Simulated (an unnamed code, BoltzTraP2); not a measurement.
**BP: deformation potentials from strained cells**

Wanted: volume and shear deformation potentials of BP, with elastic constants from the same runs.

Main program and level: unnamed code; DFT LDA, scalar-relativistic, plane waves, PAW.

## Step 1: Set-up

The structure is cubic, space group F-43m (No. 216). The conventional cell has a = 4.538 Å, b = 4.538 Å, c = 4.538 Å, α = 90.00°, β = 90.00°, γ = 90.00°. Nearest to B lie 4 P at 1.97 Å. Nearest to P lie 4 B at 1.97 Å. Farther neighbours are not listed.

## Step 2: The cell as tabulated

The cell keeps its given size, so that the results do not carry the functional's error in volume. Symmetry or small forces leave the ions in place.

File input.yaml:

```yaml
crystal:
  lattice:
    - [0.0, 2.269, 2.269]
    - [2.269, 0.0, 2.269]
    - [2.269, 2.269, 0.0]
  atoms:
    - { symbol: B, position: [0.0, 0.0, 0.0] }
    - { symbol: P, position: [0.75, 0.75, 0.75] }
kpoints:
  mp_grid: { grid: [10, 10, 10] }
hamiltonian:
  xc: lda
scf:
  occupations: { method: gaussian, width: 0.02 }
output:
  forces: true
  stress: true
  eigenvalues: true
  populations: true
```

Command:

```bash
> dft run input.yaml --threads 4 --pin off --max-ram 9216MiB --backend cpu --events-out ev --progress --plain --runs-dir out
```

Numbers of over 12 decimals in the logs are rounded to 6 here.

What it wrote:

```text
Engine: dft, aarch64-unknown-linux-gnu
Pseudopotentials: kind: paw
Pseudopotential: B, paw, valence charge 3, recommended cutoff 420 eV (normal), B.paw
Pseudopotential: P, paw, valence charge 5, recommended cutoff 420 eV (normal), P.paw
Functional definition: SPW92
  exchange = slater_x
  correlation = pw_c
Crystal: 2 atoms, lattice volume = 23.363 Å³
Basis set: ecut = 420 eV, 459 PW (Γ)
[...]
k-point 1: bands = ["-6.1602", "7.7645", "8.7624", "8.7624", "12.8361", "12.8361", "12.8540", "16.9163"]
  k-point 2: bands = ["-5.6275", "5.4335", "8.2064", "8.2064", "13.0503", "13.5479", "13.5479", "18.0341"]
  k-point 46: bands = ["-1.2641", "1.0461", "3.5165", "3.6783", "13.5905", "14.3669", "17.2449", "17.6257"]
--- Löwdin populations: 2 sites ---
  site symbol       q [e]
     0      B      3.6820
     1      P      4.2570
  spilling = 0.007613 (of n_electrons = 8.000000)
[key lines of the parts left out:]
SCF converged after 6 iterations
Free energy (F): -876.625534 eV
Fermi energy:    9.648945 eV
P = ⅓ Tr σ = -5.2263 GPa (-52.263 kbar)
```

Elapsed: 0.95 s, on 4 threads of Arm Neoverse V2, shared host; peak memory 0.27 GiB.

Numbers from this step:

```
free energy                         : -876.6255 eV
pressure                            : -5.226 GPa
energy per atom                     : -438.3128 eV
volume per atom                     : 11.68 Å³
VBM k                               : 0, 0, 0
CBM k                               : 0, 0.4, 0.4
gap on the ground-state mesh        : 1.187 eV
direct gap on the ground-state mesh : 3.376 eV
```

At this level the gap is 1.19 eV on the k-mesh of the self-consistent run, which can miss the band edges.

## Step 3: Effective masses

The curvature is taken from levels at small steps around each extremum, in 13 directions and at two step lengths.

input.yaml, the sections that differ from step 2:

```yaml
scf:
  occupations: { method: gaussian, width: 0.01 }
  n_extra_bands: 8
output:
  eigenvalues: true
  eigenstates:
    kpoints:
      - [0.0, 0.41258618, 0.41258618]
      - [0.0, 0.415475161, 0.415475161]
      - [0.002888981, 0.41258618, 0.415475161]
      - [0.002888981, 0.415475161, 0.41258618]
      - [0.002042818, 0.414628998, 0.416671816]
      - [-0.002042818, 0.414628998, 0.41258618]
      - [0.002042818, 0.416671816, 0.414628998]
      - [-0.002042818, 0.41258618, 0.414628998]
      [... 98 more points cut here ...]
checkpoint:
  read: start.run
  write: ck
  compress: false
  write_wavefunctions: false
  write_every: 100000
# crystal, kpoints, hamiltonian: as in step 2
```

What it wrote:

```text
[...]
Crystal: 2 atoms, lattice volume = 23.363 Å³
Basis set: ecut = 420 eV, 459 PW (Γ)
Bands: 12, of which v1, the nominal top of the filled ones, is band 4 counted from 1 (3 counted from 0)
Symmetry: 24 space group operations
[...]
k-points: 47 of 1000 (time reversal used)
[...]
Fermi energy:    9.649030 eV
[...]
--- Band table (eV; the first three rows and the last of 47) ---
  k-point 0: bands = [-6.3400, 9.0554, 9.0554, 9.0554, 12.4317, 12.4317, 12.4317, 16.4057, ... 4 higher]
  k-point 1: bands = [-6.1602, 7.7645, 8.7624, 8.7624, 12.8361, 12.8361, 12.8540, 16.9163, ... 4 higher]
  k-point 2: bands = [-5.6275, 5.4335, 8.2064, 8.2064, 13.0503, 13.5479, 13.5479, 18.0341, ... 4 higher]
  k-point 46: bands = [-1.2641, 1.0461, 3.5165, 3.6783, 13.5905, 14.3669, 17.2449, 17.6257, ... 4 higher]
[key lines of the parts left out:]
SCF converged after 3 iterations
Free energy (F): -876.625534 eV
```

Run time: 0.91 s. Hardware: 4 threads; peak memory 0.27 GiB.

Numbers from this step:

```
gap                             : 1.183 eV
least direct gap at the extrema : 3.376 eV
```

Principal masses from central differences at 0.008 and 0.03 1/Å; none where several bands meet, where no mass tensor could be fitted or where the gap at the point is too small for a parabola. Band extrema:

```csv
band,point,k1,k2,k3,valleys in the zone,degeneracy,E - E_VBM (eV),direct gap there (eV),m1 (m_e),m2 (m_e),m3 (m_e),DOS mass of one valley (m_e),conductivity mass (m_e),non-parabolicity (1/eV)
conduction,Γ-X 0.83,0,0.4126,0.4126,6,1,1.183,5.115,0.225,0.225,1.23,0.396,0.309,-
valence,Γ,0,0,0,1,3,0,3.376,-,-,-,-,-,-
```

The refined gap is 1.183 eV, 4 meV under the value on the ground-state mesh, which misses an extremum. The valence top is threefold here, which spin–orbit coupling would split.

## Step 4: Strained cell: uniform, +0.5 %

Uniform scaling of the cell gives the volume potentials and the stiffness against it.

The cell differs from the one that the last finished run ended in (a 3.209 → 3.225 Å, b 3.209 → 3.225 Å, c 3.209 → 3.225 Å).

File input.yaml:

```yaml
crystal:
  lattice:
    - [0.0, 2.280345, 2.280345]
    - [2.280345, 0.0, 2.280345]
    - [2.280345, 2.280345, 0.0]
  atoms:
    - { symbol: B, position: [0.0, 0.0, 0.0] }
    - { symbol: P, position: [0.75, 0.75, 0.75] }
kpoints:
  mp_grid: { grid: [8, 8, 8] }
hamiltonian:
  xc: lda
scf:
  occupations: { method: gaussian, width: 0.01 }
  n_extra_bands: 8
output:
  forces: true
  stress: true
  eigenvalues: true
  eigenstates:
    kpoints:
      - [0.0, 0.41258618, 0.41258618]
      - [0.41258618, 0.0, 0.41258618]
      - [0.41258618, 0.41258618, 0.0]
      - [0.0, 0.0, 0.0]
  write_potential: true
  volumetric_format: npy
```

What it wrote:

```text
[...]
Crystal: 2 atoms, lattice volume = 23.715 Å³
Basis set: ecut = 420 eV, 459 PW (Γ)
Bands: 12, of which v1, the nominal top of the filled ones, is band 4 counted from 1 (3 counted from 0)
Symmetry: 24 space group operations
[...]
k-points: 29 of 512 (time reversal used)
[...]
--- Band table (eV; the first three rows and the last of 29) ---
  k-point 0: bands = [-6.4102, 8.8544, 8.8544, 8.8544, 12.2077, 12.2077, 12.2077, 15.9780, ... 4 higher]
  k-point 1: bands = [-6.1331, 7.0287, 8.4339, 8.4339, 12.7032, 12.7867, 12.7867, 16.7702, ... 4 higher]
  k-point 2: bands = [-5.3205, 4.0774, 7.7559, 7.7559, 12.7475, 13.5457, 13.5457, 18.1965, ... 4 higher]
  k-point 28: bands = [-1.3938, 0.9778, 3.2501, 3.4498, 14.0873, 15.4709, 15.9126, 16.2026, ... 4 higher]
[key lines of the parts left out:]
SCF converged after 6 iterations
Free energy (F): -876.609632 eV
Fermi energy:    9.470171 eV
P = ⅓ Tr σ = -7.4749 GPa (-74.749 kbar)
```

The job ended after 0.47 s (4 threads; peak memory 0.26 GiB; 1.3 s of CPU time).

From the run's Fermi level; bands 1 to 4 are filled. Levels at the listed points:

```csv
k1,k2,k3,band 2 (eV),band 3 (eV),band 4 (eV),band 5 (eV),band 6 (eV),band 7 (eV)
0,0.4126,0.4126,-7.854,-4.497,-4.497,0.5851,1.535,10.34
0.4126,0,0.4126,-7.854,-4.497,-4.497,0.5851,1.535,10.34
0.4126,0.4126,0,-7.854,-4.497,-4.497,0.5851,1.535,10.34
0,0,0,-0.6158,-0.6158,-0.6158,2.738,2.738,2.738
```

The pressure is -7.47 GPa.

The run ends at a pressure of -7.47 GPa.

## Step 5: Strained cell: uniform, -0.5 %

The same strain reversed: the difference of the two runs gives the linear term.

The cell differs from the one that the last finished run ended in (a 3.225 → 3.193 Å, b 3.225 → 3.193 Å, c 3.225 → 3.193 Å).

Changes to input.yaml since step 4:

```diff
@@ -2,5 +2,5 @@
   lattice:
-    - [0.0, 2.280345, 2.280345]
-    - [2.280345, 0.0, 2.280345]
-    - [2.280345, 2.280345, 0.0]
+    - [0.0, 2.257655, 2.257655]
+    - [2.257655, 0.0, 2.257655]
+    - [2.257655, 2.257655, 0.0]
   atoms:
```

What it wrote:

```text
[...]
Crystal: 2 atoms, lattice volume = 23.015 Å³
Basis set: ecut = 420 eV, 459 PW (Γ)
Bands: 12, of which v1, the nominal top of the filled ones, is band 4 counted from 1 (3 counted from 0)
Symmetry: 24 space group operations
[...]
k-points: 29 of 512 (time reversal used)
[...]
--- Band table (eV; the first three rows and the last of 29) ---
  k-point 0: bands = [-6.2675, 9.2615, 9.2615, 9.2615, 12.6609, 12.6609, 12.6609, 16.8417, ... 4 higher]
  k-point 1: bands = [-5.9835, 7.4055, 8.8304, 8.8304, 13.2002, 13.2548, 13.2548, 17.5841, ... 4 higher]
  k-point 2: bands = [-5.1494, 4.3950, 8.1380, 8.1380, 13.3020, 14.0172, 14.0172, 18.8798, ... 4 higher]
  k-point 28: bands = [-1.0702, 1.2638, 3.4871, 3.6857, 14.4915, 15.9481, 16.5046, 16.7865, ... 4 higher]
[key lines of the parts left out:]
SCF converged after 6 iterations
Free energy (F): -876.632375 eV
Fermi energy:    9.861915 eV
P = ⅓ Tr σ = -2.7995 GPa (-27.995 kbar)
```

Wall time 0.46 s (4 threads); peak memory 0.26 GiB.

From the run's Fermi level; bands 1 to 4 are filled. Levels at the listed points:

```csv
k1,k2,k3,band 2 (eV),band 3 (eV),band 4 (eV),band 5 (eV),band 6 (eV),band 7 (eV)
0,0.4126,0.4126,-7.936,-4.584,-4.584,0.5642,1.518,10.6
0.4126,0,0.4126,-7.936,-4.584,-4.584,0.5642,1.518,10.6
0.4126,0.4126,0,-7.936,-4.584,-4.584,0.5642,1.518,10.6
0,0,0,-0.6004,-0.6004,-0.6004,2.799,2.799,2.799
```

The pressure is -2.80 GPa.

The run ends at a pressure of -2.80 GPa.

## Step 6: Strained cell: along z, +0.5 %

A stretch along z lowers the symmetry: it can split degenerate edges and shift valleys on the z axis against those on x and y.

The cell differs from the one that the last finished run ended in (a 3.193 → 3.217 Å, b 3.193 → 3.217 Å, c 3.193 → 3.209 Å).

Changes to input.yaml since step 5:

```diff
@@ -2,5 +2,5 @@
   lattice:
-    - [0.0, 2.257655, 2.257655]
-    - [2.257655, 0.0, 2.257655]
-    - [2.257655, 2.257655, 0.0]
+    - [0.0, 2.269, 2.280345]
+    - [2.269, 0.0, 2.280345]
+    - [2.269, 2.269, 0.0]
   atoms:
```

What it wrote:

```text
[...]
Crystal: 2 atoms, lattice volume = 23.480 Å³
Basis set: ecut = 420 eV, 459 PW (Γ)
Bands: 12, of which v1, the nominal top of the filled ones, is band 4 counted from 1 (3 counted from 0)
Symmetry: 8 space group operations
[...]
k-points: 59 of 512 (time reversal used)
[...]
--- Band table (eV; the first three rows and the last of 59) ---
  k-point 0: bands = [-6.3631, 8.9563, 9.0051, 9.0051, 12.3481, 12.3481, 12.3756, 16.2628, ... 4 higher]
  k-point 1: bands = [-6.0837, 7.1530, 8.5462, 8.5837, 12.8609, 12.9344, 12.9544, 17.0387, ... 4 higher]
  k-point 2: bands = [-5.2640, 4.1823, 7.8573, 7.9068, 12.9285, 13.6965, 13.7081, 18.4232, ... 4 higher]
  k-point 58: bands = [-1.5961, 0.4973, 4.9360, 4.9360, 10.3362, 10.5864, 20.8833, 20.8833, ... 4 higher]
[key lines of the parts left out:]
SCF converged after 6 iterations
Free energy (F): -876.619207 eV
Fermi energy:    9.597040 eV
P = ⅓ Tr σ = -5.9811 GPa (-59.811 kbar)
```

Elapsed: 0.65 s, on 4 threads; peak memory 0.28 GiB; 2 s of CPU time.

From the run's Fermi level; bands 1 to 4 are filled. Levels at the listed points:

```csv
k1,k2,k3,band 2 (eV),band 3 (eV),band 4 (eV),band 5 (eV),band 6 (eV),band 7 (eV)
0,0.4126,0.4126,-7.861,-4.545,-4.534,0.5595,1.515,10.36
0.4126,0,0.4126,-7.861,-4.545,-4.534,0.5595,1.515,10.36
0.4126,0.4126,0,-7.915,-4.49,-4.49,0.6233,1.566,10.43
0,0,0,-0.6407,-0.592,-0.592,2.751,2.751,2.779
```

The run ends at a pressure of -5.98 GPa.

## Step 7: Strained cell: along z, -0.5 %

The opposite sign, so that central differences cancel the even orders.

The cell differs from the one that the last finished run ended in (a 3.217 → 3.201 Å, b 3.217 → 3.201 Å, γ 59.8 → 60.2°).

Changes to input.yaml since step 6:

```diff
@@ -2,4 +2,4 @@
   lattice:
-    - [0.0, 2.269, 2.280345]
-    - [2.269, 0.0, 2.280345]
+    - [0.0, 2.269, 2.257655]
+    - [2.269, 0.0, 2.257655]
     - [2.269, 2.269, 0.0]
```

What it wrote:

```text
[...]
Crystal: 2 atoms, lattice volume = 23.246 Å³
Basis set: ecut = 420 eV, 459 PW (Γ)
Bands: 12, of which v1, the nominal top of the filled ones, is band 4 counted from 1 (3 counted from 0)
Symmetry: 8 space group operations
[...]
k-points: 59 of 512 (time reversal used)
[...]
--- Band table (eV; the first three rows and the last of 59) ---
  k-point 0: bands = [-6.3156, 9.1083, 9.1083, 9.1569, 12.4898, 12.5175, 12.5175, 16.5508, ... 4 higher]
  k-point 1: bands = [-6.0339, 7.2786, 8.6781, 8.7160, 13.0243, 13.0991, 13.1039, 17.3100, ... 4 higher]
  k-point 2: bands = [-5.2070, 4.2882, 7.9846, 8.0342, 13.1133, 13.8513, 13.8677, 18.6510, ... 4 higher]
  k-point 58: bands = [-1.4316, 0.6426, 4.9670, 4.9670, 10.3804, 10.6215, 21.1067, 21.1067, ... 4 higher]
[key lines of the parts left out:]
SCF converged after 6 iterations
Free energy (F): -876.626797 eV
Fermi energy:    9.724792 eV
P = ⅓ Tr σ = -4.4231 GPa (-44.231 kbar)
```

It took 0.64 s on 4 threads; peak memory 0.28 GiB.

From the run's Fermi level; bands 1 to 4 are filled. Levels at the listed points:

```csv
k1,k2,k3,band 2 (eV),band 3 (eV),band 4 (eV),band 5 (eV),band 6 (eV),band 7 (eV)
0,0.4126,0.4126,-7.922,-4.538,-4.527,0.5982,1.546,10.45
0.4126,0,0.4126,-7.922,-4.538,-4.527,0.5982,1.546,10.45
0.4126,0.4126,0,-7.867,-4.583,-4.583,0.5336,1.494,10.51
0,0,0,-0.6165,-0.6165,-0.5678,2.765,2.793,2.793
```

The run ends at a pressure of -4.42 GPa.

## Step 8: Strained cell: shear along [111], +0.5 %

A shear along [111] gives the trigonal potential and C44. The ions follow it, since the sublattices can shift against each other.

The cell differs from the one that the last finished run ended in (a 3.201 → 3.225 Å, b 3.201 → 3.225 Å, c 3.209 → 3.225 Å, α 59.9 → 59.3°, β 59.9 → 59.3°, γ 60.2 → 59.3°).

Changes to input.yaml since step 7:

```diff
@@ -2,5 +2,5 @@
   lattice:
-    - [0.0, 2.269, 2.257655]
-    - [2.269, 0.0, 2.257655]
-    - [2.269, 2.269, 0.0]
+    - [0.02269, 2.280345, 2.280345]
+    - [2.280345, 0.02269, 2.280345]
+    - [2.280345, 2.280345, 0.02269]
   atoms:
@@ -27 +27,5 @@
   volumetric_format: npy
+relax:
+  adjacent_minimum: "off"
+  f_tol: 0.002
+  max_steps: 30
```

What it wrote:

```text
[...]
k-point 64: bands = [-3.1308, 0.0342, 7.4151, 7.4151, 13.0264, 13.8105, 13.8105, 19.0822, ... 4 higher]
--- Relaxed structure (4 steps of the walk, 4 accepted, 0 SCFs on fresh bases) ---
  F+E_penalty+E_count = -876.61968155 eV   max|allowed force component| = 1.926e-4 eV/Å
  atoms:
    - { symbol: B, position: [-0.000378787, -0.000378787, -0.000378787] }
    - { symbol: P, position: [0.750379, 0.750379, 0.750379] }
[key lines of the parts left out:]
SCF converged after 3 iterations
Free energy (F): -876.619682 eV
Fermi energy:    9.682998 eV
P = ⅓ Tr σ = -5.1748 GPa (-51.748 kbar)
```

It took 1.9 s on 4 threads; peak memory 0.29 GiB; 6.6 s of CPU time.

(Continued in part 2 of 2.)

[Launcher and loader lines and one remark on files are left out of these logs.]

[Logs are printed without paths, hosts, clocks, repeated set-up lines and the standing remarks that a program may print on its own settings, such as how far it seeks lower states.]

[Hosts, paths, dates, database ids (printed as entryN), source tags and the programs' standing remarks are cut or masked in the printed files.]
